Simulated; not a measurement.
**Preparing CsCaF3 (Pm-3m) as a host crystal**

Before any defect goes in: CsCaF3 (Pm-3m) at rest, and how it screens a charge.

Method: plane-wave PAW DFT, PBEsol; relaxation of the host's cell and atoms, in the first sound run; inputs show where later runs differ.

**1. Set-up**

Symmetry: Pm-3m, No. 221, cubic system. The conventional cell has a = 4.521 Å, b = 4.521 Å, c = 4.521 Å, α = 90.00°, β = 90.00°, γ = 90.00°. Nearest to Cs lie 12 F at 3.20 Å. Nearest to Ca lie 6 F at 2.26 Å. F has 2 Ca at 2.26 Å and 4 Cs at 3.20 Å nearest. Farther neighbours and most contacts between anions are not listed.

**2. Host cell relaxation**

Lattice and positions are set free, within the symmetry that the program keeps.

cell/input.yaml reads:

```yaml
crystal:
  lattice:
    - [4.520531, 0.0, 0.0]
    - [0.0, 4.520531, 0.0]
    - [0.0, 0.0, 4.520531]
  atoms:
    - { symbol: Cs, position: [0.0, 0.0, 0.0] }
    - { symbol: Ca, position: [0.5, 0.5, 0.5] }
    - { symbol: F, position: [0.0, 0.5, 0.5] }
    - { symbol: F, position: [0.5, 0.0, 0.5] }
    - { symbol: F, position: [0.5, 0.5, 0.0] }
basis:
  ecutwfc: 420
  xc_grid: 2
hamiltonian:
  xc: pbesol
kpoints:
  mp_grid: { grid: [6, 6, 6] }
scf:
  occupations: { method: fixed }
  max_iter: 100
relax:
  f_tol: 0.005
  max_steps: 60
  cell: {}
output:
  forces: true
  stress: true
checkpoint:
  write: "../cell.run"
  compress: false
  write_wavefunctions: false
  write_every: 100000
```

Started as:

```console
dft run input.yaml --threads 4 --pin off --max-ram 7536MiB --backend cpu --events-out ev --progress --plain --runs-dir out
```

Numbers of over 12 decimals in the logs are rounded to 6 here.

Log:

```text
[... repeated set-up lines and file paths are left out, and long positions are rounded to six places ...]
Engine: dft, x86_64-unknown-linux-gnu
Pseudopotentials: kind: paw
Pseudopotential: Cs, paw, valence charge 9, recommended cutoff 420 eV (normal), Cs.paw
Pseudopotential: Ca, paw, valence charge 10, recommended cutoff 420 eV (normal), Ca.paw
Pseudopotential: F, paw, valence charge 7, recommended cutoff 420 eV (normal), F.paw
Functional definition: PBEsol
  exchange = pbesol_x
  correlation = pbesol_c
Crystal: 5 atoms, lattice volume = 92.378 Å³
Basis set: ecut = 420 eV, 1839 PW (Γ), exchange–correlation on 64×64×64 points (8 copies of the dense FFT grid, shifted against one another)
Bands: 25, of which v1, the nominal top of the filled ones, is band 20 counted from 1 (19 counted from 0)
Symmetry: 48 space group operations
Space group: Pm-3m (ITA 221), of the structure as read, at distance tolerance 4.5e-5 Å
k-points: 20 of 216
Non-local potential: Cs, projectors of the file, l = 0: 3, l = 1: 2, l = 2: 2, l = 3: 2
Non-local potential: Ca, projectors of the file, l = 0: 3, l = 1: 2, l = 2: 2
Non-local potential: F, projectors of the file, l = 0: 2, l = 1: 2, l = 2: 1
PAW form: soft (Blöchl's): semilocal exchange-correlation on the pseudo side does not see the compensation charge
PAW frozen core: Cs, regenerated for the run's functional, and the local potential with it (the file was generated under x = pbe(κ = 0.804, μ = 0.219515), c = pbe(β = 0.066725))
PAW frozen core: Ca, regenerated for the run's functional, and the local potential with it (the file was generated under x = pbe(κ = 0.804, μ = 0.219515), c = pbe(β = 0.066725))
PAW frozen core: F, regenerated for the run's functional, and the local potential with it (the file was generated under x = pbe(κ = 0.804, μ = 0.219515), c = pbe(β = 0.066725))
PAW one-centre angular grid: Cs, 194 points (default); XC on 64 Gauss nodes
PAW one-centre angular grid: Ca, 110 points (default); XC on 64 Gauss nodes
PAW one-centre angular grid: F, 110 points (default); XC on 64 Gauss nodes
Initial density: superposition of atomic densities (neutral atoms: chi_scale 0, normalization atom), corrected by the library's trained network
Initial wavefunctions: pseudopotential atomic-orbital guess
Functional: x = pbesol(κ = 0.804, μ = 0.123457), c = pbesol(β = 0.046)
SCF iter   1: F=—  HF=-9789.896175 eV  |F-HF|=—  |Δ(HF+E_count)|=         —  Δρ=1.19e-2  dr2=8.49e-2  ethr=1.77e-3  ⟨swp⟩=5.2  Hψ=2042  notcnv=0  defer=49
preconditioner: auto → Resta (q_TF=auto, 2.373 Å⁻¹)  ε∞=3.1  [insulator: Δε(μ)=6.805 eV  Ē_g=16.562 eV  n_scr=18 (ndim 8)  ℏωp=23.8 eV  f_vac=0.031  ε∞_Penn≈3.1]
SCF iter   2: F=—  HF=-9789.874379 eV  |F-HF|=—  |Δ(HF+E_count)|=   2.18e-2  Δρ=3.12e-3  dr2=4.05e-3  ethr=2.12e-4  ⟨swp⟩=2.4  Hψ=1082  notcnv=0  defer=51
SCF iter   3: F=—  HF=-9789.873458 eV  |F-HF|=—  |Δ(HF+E_count)|=   9.21e-4  Δρ=7.95e-4  dr2=4.40e-4  ethr=1.01e-5  ⟨swp⟩=2.5  Hψ=794  notcnv=0  defer=34
automatic band count: iteration 3 solves 24 bands in place of 25: the levels show a gap, and the empty bands left out lie too high to hold charge; the band table lists the bands solved (type scf.n_extra_bands for more)
SCF iter   4: F=—  HF=-9789.873560 eV  |F-HF|=—  |Δ(HF+E_count)|=   1.02e-4  Δρ=1.39e-4  dr2=1.43e-5  ethr=1.10e-6  ⟨swp⟩=2.1  Hψ=930  notcnv=0  defer=34
SCF iter   5: F=—  HF=-9789.872807 eV  |F-HF|=—  |Δ(HF+E_count)|=   7.53e-4  Δρ=2.36e-5  dr2=3.33e-7  ethr=3.58e-8  ⟨swp⟩=2.0  Hψ=861  notcnv=0  defer=21
SCF iter   6: F=-9789.872807 eV  HF=-9789.872807 eV  |F-HF|=9.51e-9  |Δ(HF+E_count)|=   5.15e-7  Δρ=4.58e-6  dr2=1.03e-8  ethr=2.50e-10  ⟨swp⟩=4.0  Hψ=1680  notcnv=0
SCF 1 converged in 6 iterations: F = -9789.872807 eV  dr2 = 1.03e-8
  greatest PAW one-centre occupation: 0.996 electrons in one spin orbital (limit 2), on the Ca atom at site 1 (counted from 0), in its partial waves of l = 0
relax step   1: F+E_penalty+E_count = -9789.87280739 eV  Δ(F+E_penalty+E_count) = +0.000e0 eV  max|allowed force component| = 2.745e-29 eV/Å  Δτ_max = 0.0000 Å  P = -0.914 GPa  Ω = 92.378 Å³  (6 SCF iters, dr2 threshold 1.00e-7 eV, accepted)
[... the SCF cycles and remarks between the steps are left out from here to the last step ...]
relax step   2: F+E_penalty+E_count = -9789.88080820 eV  Δ(F+E_penalty+E_count) = -8.001e-3 eV  max|allowed force component| = 9.456e-29 eV/Å  Δτ_max = 0.0000 Å  P = -0.046 GPa  Ω = 90.946 Å³  energy of the carried Pulay correction = +3.665e-3 eV  (5 SCF iters, dr2 threshold 5.00e-7 eV, accepted)
relax step   3: F+E_penalty+E_count = -9789.87700068 eV  Δ(F+E_penalty+E_count) = +3.808e-3 eV  max|allowed force component| = 9.266e-29 eV/Å  Δτ_max = 0.0000 Å  P = -0.124 GPa  Ω = 90.946 Å³  stress off target by 1.24e-1 GPa  SCF on the basis re-selected at this cell (its energy is not comparable with the rows above)  (6 SCF iters)
relax step   4: F+E_penalty+E_count = -9789.87761019 eV  Δ(F+E_penalty+E_count) = -6.095e-4 eV  max|allowed force component| = 5.049e-29 eV/Å  Δτ_max = 0.0000 Å  P = -0.001 GPa  Ω = 90.745 Å³  energy of the carried Pulay correction = +5.306e-4 eV  (5 SCF iters, dr2 threshold 3.87e-8 eV, accepted)
iter 1 solved again at ethr=8.11e-8 eV; its pass at ethr=3.10e-3 eV (dr2=3.25e-5 eV) is discarded
SCF iter   1: F=—  HF=-9789.878051 eV  |F-HF|=—  |Δ(HF+E_count)|=         —  Δρ=1.52e-5  dr2=4.58e-8  ethr=8.11e-8  ⟨swp⟩=3.0  Hψ=3496  notcnv=0  defer=53
SCF iter   2: F=—  HF=-9789.877306 eV  |F-HF|=—  |Δ(HF+E_count)|=   7.45e-4  Δρ=8.40e-6  dr2=1.41e-8  ethr=1.14e-10  ⟨swp⟩=3.0  Hψ=1132  notcnv=0  defer=49
SCF iter   3: F=—  HF=-9789.877306 eV  |F-HF|=—  |Δ(HF+E_count)|=   1.08e-8  Δρ=4.17e-6  dr2=4.47e-9  ethr=3.51e-11  ⟨swp⟩=2.0  Hψ=692  notcnv=0  defer=49
SCF iter   4: F=—  HF=-9789.877306 eV  |F-HF|=—  |Δ(HF+E_count)|=   5.88e-9  Δρ=1.89e-6  dr2=1.39e-9  ethr=1.12e-11  ⟨swp⟩=2.0  Hψ=660  notcnv=0  defer=49
SCF iter   5: F=—  HF=-9789.877306 eV  |F-HF|=—  |Δ(HF+E_count)|=  4.73e-10  Δρ=2.41e-7  dr2=8.38e-11  ethr=3.48e-12  ⟨swp⟩=2.4  Hψ=845  notcnv=0  defer=49
SCF iter   6: F=-9789.877306 eV  HF=-9789.877306 eV  |F-HF|=1.82e-12  |Δ(HF+E_count)|=  2.55e-11  Δρ=6.32e-8  dr2=4.65e-12  ethr=1.00e-12  ⟨swp⟩=4.0  Hψ=1628  notcnv=0
SCF 5 converged in 6 iterations: F = -9789.877306 eV  dr2 = 4.65e-12
relax step   5: F+E_penalty+E_count = -9789.87730616 eV  Δ(F+E_penalty+E_count) = +3.040e-4 eV  max|allowed force component| = 3.892e-29 eV/Å  Δτ_max = 0.0000 Å  P = -0.007 GPa  Ω = 90.745 Å³  stress off target by 6.65e-3 GPa  SCF on the basis re-selected at this cell (its energy is not comparable with the rows above)  (6 SCF iters)
basis re-selected at this cell: Δ(F+E_penalty+E_count) = +3.040e-4 eV, ΔP = -0.006 GPa vs the last step (what re-selecting the basis moved, of the pressure what is left beyond the Pulay correction that the steps carried, after the strain that the cell walked [...]
SCF converged after 6 iterations
Free energy (F): -9789.877306 eV
Harris-Foulkes:  -9789.877306 eV  (|F-HF|=1.82e-12)
Internal energy: -9789.877306 eV  (E = F + TS)
E sigma→0 (E₀):  -9789.877306 eV
Fermi energy:    2.702458 eV
--- Per-component energies (eV) ---
  E_band       = -246.574052
  E_kinetic    = 1042.200907
  E_local      = -2856.286214  (includes V_loc(G=0)·N_el)
  E_nonlocal   = 316.954628
  E_hartree    = 1069.533902
  E_xc         = -547.496559
  E_vxc        = -604.738059  (∫ρ·V_xc dr)
  E_paw        = -6401.112566  (= ΣΔE_a)
  E_vpaw       = -283.779215  (= ΣTr[D̂ρ^β])
  E_aug_tail   = 0.006100  (compensation charges beyond the density's cutoff)
  E_ewald      = -2414.067788
  E_core_change = 0.390282  (= ΣΔE_core)
  E_smearing   = -0.000000  (= −TS)
  E_closure    = 0.000000  (closes the sum)
  Σ components = -9789.877306   (vs F -9789.877306, Δ=0.00e0)
--- Forces (eV/Å), atoms counted from 1 ---
  atom   1  Cs    -0.00000000     0.00000000     0.00000000
  atom   2  Ca     0.00000000    -0.00000000     0.00000000
  atom   3  F      0.00000000    -0.00000000     0.00000000
  atom   4  F      0.00000000    -0.00000000    -0.00000000
  atom   5  F      0.00000000    -0.00000000    -0.00000000
  max |Σ_I F_I| component: 9.99e-29 eV/Å
--- Stress (GPa, compression-positive) ---
       -0.006648      -0.000000      -0.000000
       -0.000000      -0.006648       0.000000
       -0.000000       0.000000      -0.006648
  P = ⅓ Tr σ = -0.0066 GPa (-0.066 kbar)
--- Relaxed structure (3 steps of the walk, 3 accepted, 2 SCFs on fresh bases) ---
  F+E_penalty+E_count = -9789.87730616 eV   max|allowed force component| = 3.892e-29 eV/Å   (the final SCF, on the basis selected at the relaxed cell)
  cell:  # Å, volume = 90.7448 Å³
    - [4.493733, 0, 0.0]
    - [0, 4.493733, 0]
    - [0, 0, 4.493733]
  atoms:
    - { symbol: Cs, position: [0, 0, 0] }
    - { symbol: Ca, position: [0.500000, 0.500000, 0.500000] }
    - { symbol: F, position: [0, 0.500000, 0.500000] }
    - { symbol: F, position: [0.500000, 0, 0.500000] }
    - { symbol: F, position: [0.500000, 0.500000, 0] }
```

The job ended after 3 s (4 threads of Intel Xeon 6975P-C (Granite Rapids), shared host; peak memory 0.47 GiB).

Step by step:

| step | energy less that of the first step (eV) | largest force component (eV/Å) | pressure (GPa) | volume (Å³) |
| --- | --- | --- | --- | --- |
| 1 | 0.0000 | 0.0000 | -0.91 | 92.38 |
| 2 | -0.0080 | 0.0000 | -0.05 | 90.95 |
| 3 | -0.0042 | 0.0000 | -0.12 | 90.95 |
| 4 | -0.0048 | 0.0000 | 0.00 | 90.74 |
| 5* | -0.0045 | 0.0000 | -0.01 | 90.74 |

Relaxation steps marked * repeat the geometry before them on a plane-wave basis chosen anew for their cell, so energy and pressure can jump there. The log counts 2 steps on a newly chosen plane-wave basis, not all of them marked here; energy and pressure can jump at such steps.

The run keeps the 48 symmetry operations that it works with, so distortions that break them were not tested.

| conventional cell, symmetrised | before | after | change |
| --- | --- | --- | --- |
| a (Å) | 4.521 | 4.494 | -0.6 % |
| b (Å) | 4.521 | 4.494 | -0.6 % |
| c (Å) | 4.521 | 4.494 | -0.6 % |
| volume (Å³/atom) | 18.48 | 18.15 | -1.8 % |

Final coordinates:

```xyz
5
Lattice="4.4937 0.0000 0.0000 0.0000 4.4937 0.0000 0.0000 0.0000 4.4937" Properties=species:S:1:pos:R:3 pbc="T T T"
Cs    0.0000    0.0000    0.0000
Ca    2.2469    2.2469    2.2469
F     0.0000    2.2469    2.2469
F     2.2469    0.0000    2.2469
F     2.2469    2.2469    0.0000
```

Numbers from this step:

| Quantity | Value |
| --- | --- |
| pressure | -0.006648 GPa |

The relaxation ends with a pressure of -0.01 GPa.

**3. Dielectric tensors of the host**

The response to a uniform electric field gives the electronic dielectric tensor.

This step: plane-wave PAW DFPT, PBEsol; dielectric tensors, Born charges and zone-centre modes of the host.

eps/input.yaml reads:

```yaml
crystal:
  lattice:
    - [4.4937326054, 0.0, 0.0]
    - [0.0, 4.4937326054, 0.0]
    - [0.0, 0.0, 4.4937326054]
  atoms:
    - { symbol: Cs, position: [0.0, 0.0, 0.0] }
    - { symbol: Ca, position: [0.5, 0.5, 0.5] }
    - { symbol: F, position: [0.0, 0.5, 0.5] }
    - { symbol: F, position: [0.5, 0.0, 0.5] }
    - { symbol: F, position: [0.5, 0.5, 0.0] }
basis:
  ecutwfc: 420
hamiltonian:
  xc: pbesol
kpoints:
  mp_grid: { grid: [5, 5, 5] }
scf:
  occupations: { method: fixed }
  max_iter: 100
phonons:
  method: dfpt
  dielectric: true
  rigid_motions: translations
```

Log:

```text
[...]
Crystal: 5 atoms, lattice volume = 90.745 Å³
Basis set: ecut = 420 eV, 1791 PW (Γ), exchange–correlation on 64×64×64 points (8 copies of the dense FFT grid, shifted against one another)
Bands: 25, of which v1, the nominal top of the filled ones, is band 20 counted from 1 (19 counted from 0)
[... 1 set-up line as in the run before ...]
k-points: 39 of 125 (irreducible under 2 space group operations, time reversal used)
[...]
SCF iter   1: F=—  HF=-9789.900215 eV  |F-HF|=—  |Δ(HF+E_count)|=         —  Δρ=1.21e-2  dr2=8.63e-2  ethr=1.77e-3  ⟨swp⟩=5.0  Hψ=3971  notcnv=0  defer=100
[...]
SCF iter   8: F=-9789.877168 eV  HF=-9789.877168 eV  |F-HF|=9.09e-12  |Δ(HF+E_count)|=  4.89e-10  Δρ=9.12e-8  dr2=1.29e-11  ethr=1.00e-12  ⟨swp⟩=12.7  Hψ=6890  notcnv=0
SCF 1 converged in 8 iterations: F = -9789.877168 eV  dr2 = 1.29e-11
[...]
NSCF: frozen V_eff on 7 k-points
DFPT response loops at Γ: preconditioner auto → none (the input reference at scf.mixing.eps_inf says where Resta's filter doesn't serve); β = 0.50; Broyden in place of MSR1
SCF converged after 8 iterations
Free energy (F): -9789.877168 eV
[...]
Internal energy: -9789.877168 eV  (E = F + TS)
E sigma→0 (E₀):  -9789.877168 eV
Fermi energy:    2.686782 eV
[...]
--- Band table (eV; the first three rows and the last of 39) ---
[...]
[... further k-points left out ...]
--- Phonons (Γ-DFPT): 4 representative perturbations + reference, on 39 of 125 k-points (Σ response iterations 12) ---
  k mesh reduced under 2 symmetry operations, with k and −k counted as one. Each operation leaves every solved perturbation unchanged. A smaller set is not considered because the run solves the response to a homogeneous field
  ASR residual: 3.146e-4 → 0.000e0 eV/Å²; symmetrization residual: 7.244e-6 eV/Å²
  ASR residual per site (eV/Å²): 5.63e-5 3.15e-4 2.36e-4 2.36e-4 2.36e-4
  Γ frequencies (cm⁻¹): 0.00 0.00 0.00 85.02 85.02 85.02 121.02 121.02 121.02 179.71 179.71 179.71 358.76 358.76 358.76
  ε∞ (high-frequency dielectric tensor):
        2.408908     0.000000     0.000000
       -0.000000     2.408908     0.000000
        0.000000     0.000000     2.408908
  ε⁰ (static dielectric tensor: ions relaxed, cell fixed):
        9.752732     0.000000    -0.000000
        0.000000     9.752732     0.000000
       -0.000000     0.000000     9.752732
  ε⁰ − ε∞ (ionic part):
        7.343824     0.000000    -0.000000
        0.000000     7.343824     0.000000
       -0.000000     0.000000     7.343824
  softest optical mode at Γ: 85.02 cm⁻¹; the repairs (sum rule, projections) moved no ω² at Γ by more than (2.22 cm⁻¹)²
  Born effective charges Z* (e; rows j = field, columns β = displacement):
    site 0:
         1.34279   -0.00000   -0.00000
         0.00000    1.34279    0.00000
         0.00000   -0.00000    1.34279
    site 1:
         2.43462   -0.00000   -0.00000
         0.00000    2.43462    0.00000
         0.00000   -0.00000    2.43462
    site 2:
        -1.60673    0.00000    0.00000
        -0.00000   -1.08534    0.00000
         0.00000   -0.00000   -1.08534
    site 3:
        -1.08534    0.00000   -0.00000
        -0.00000   -1.60673    0.00000
         0.00000    0.00000   -1.08534
    site 4:
        -1.08534   -0.00000    0.00000
         0.00000   -1.08534   -0.00000
         0.00000   -0.00000   -1.60673
  Z* charge neutrality: 5.326e-6 e pre-enforcement
  k-mesh period / interband length: 22.5 Å / 1.02 Å = 21.93 at k = (0.0000, 0.0000, 0.0000), direct gap 7.111 eV — 14 or more, which is no proof of convergence
  optical modes at Γ without the LO–TO term, one row a degenerate level:
      ω (cm⁻¹)  modes    IR ((D/Å)²/amu)
         85.02      3             3.8074
        121.02      3             0.0000
        179.71      3             9.2122
        358.76      3            16.1432
  optical modes at Γ + LO–TO along q̂ = [1.0000, 0.0000, 0.0000]:
      ω (cm⁻¹)  modes    IR ((D/Å)²/amu)
         85.02      2             2.5383
        107.30      1             0.1371
        121.02      3             0.0000
        179.71      2             6.1415
        230.84      1             1.2339
        358.76      2            10.7621
        445.28      1             8.3499
  optical modes at Γ + LO–TO along q̂ = [0.0000, 1.0000, 0.0000]:
      ω (cm⁻¹)  modes    IR ((D/Å)²/amu)
         85.02      2             2.5383
        107.30      1             0.1371
        121.02      3             0.0000
        179.71      2             6.1415
        230.84      1             1.2339
        358.76      2            10.7621
        445.28      1             8.3499
  optical modes at Γ + LO–TO along q̂ = [0.0000, 0.0000, 1.0000]:
      ω (cm⁻¹)  modes    IR ((D/Å)²/amu)
         85.02      2             2.5383
        107.30      1             0.1371
        121.02      3             0.0000
        179.71      2             6.1415
        230.84      1             1.2339
        358.76      2            10.7621
        445.28      1             8.3499
```

It took 8.5 s on 4 threads; peak memory 0.77 GiB.

Electronic dielectric tensor:

```
2.41 0.00 0.00
0.00 2.41 0.00
0.00 0.00 2.41
```

Static dielectric tensor:

```
9.75 0.00 0.00
0.00 9.75 0.00
0.00 0.00 9.75
```

The electronic dielectric tensor is isotropic, 2.41. The static dielectric tensor is isotropic, 9.75.

**4. Outcome**

| Quantity | Value |
| --- | --- |
| primitive cell vectors, lengths | 4.494, 4.494, 4.494 Å |
| electronic dielectric constant | 2.41 |
| static dielectric constant | 9.75 |
| gap on the k-mesh of the response run (PBEsol) | 7.11 eV |

**Reading.** The cell shrank by 1.8 % in volume. The k-mesh can miss the band edges, so this gap is an upper bound at this level. All at zero temperature.

[Logs are printed without paths, hosts, clocks, repeated set-up lines and the standing remarks that a program may print on its own settings, such as how far it seeks lower states.]

[Hosts, paths, dates, database ids (printed as entryN), source tags and the programs' standing remarks are cut or masked in the printed files.]

[Runs of the host that timed out are not shown.]

[For some hosts the program warned that the k-mesh of the response run may be too coarse for force constants and the static dielectric constant; such warnings are not always shown.]
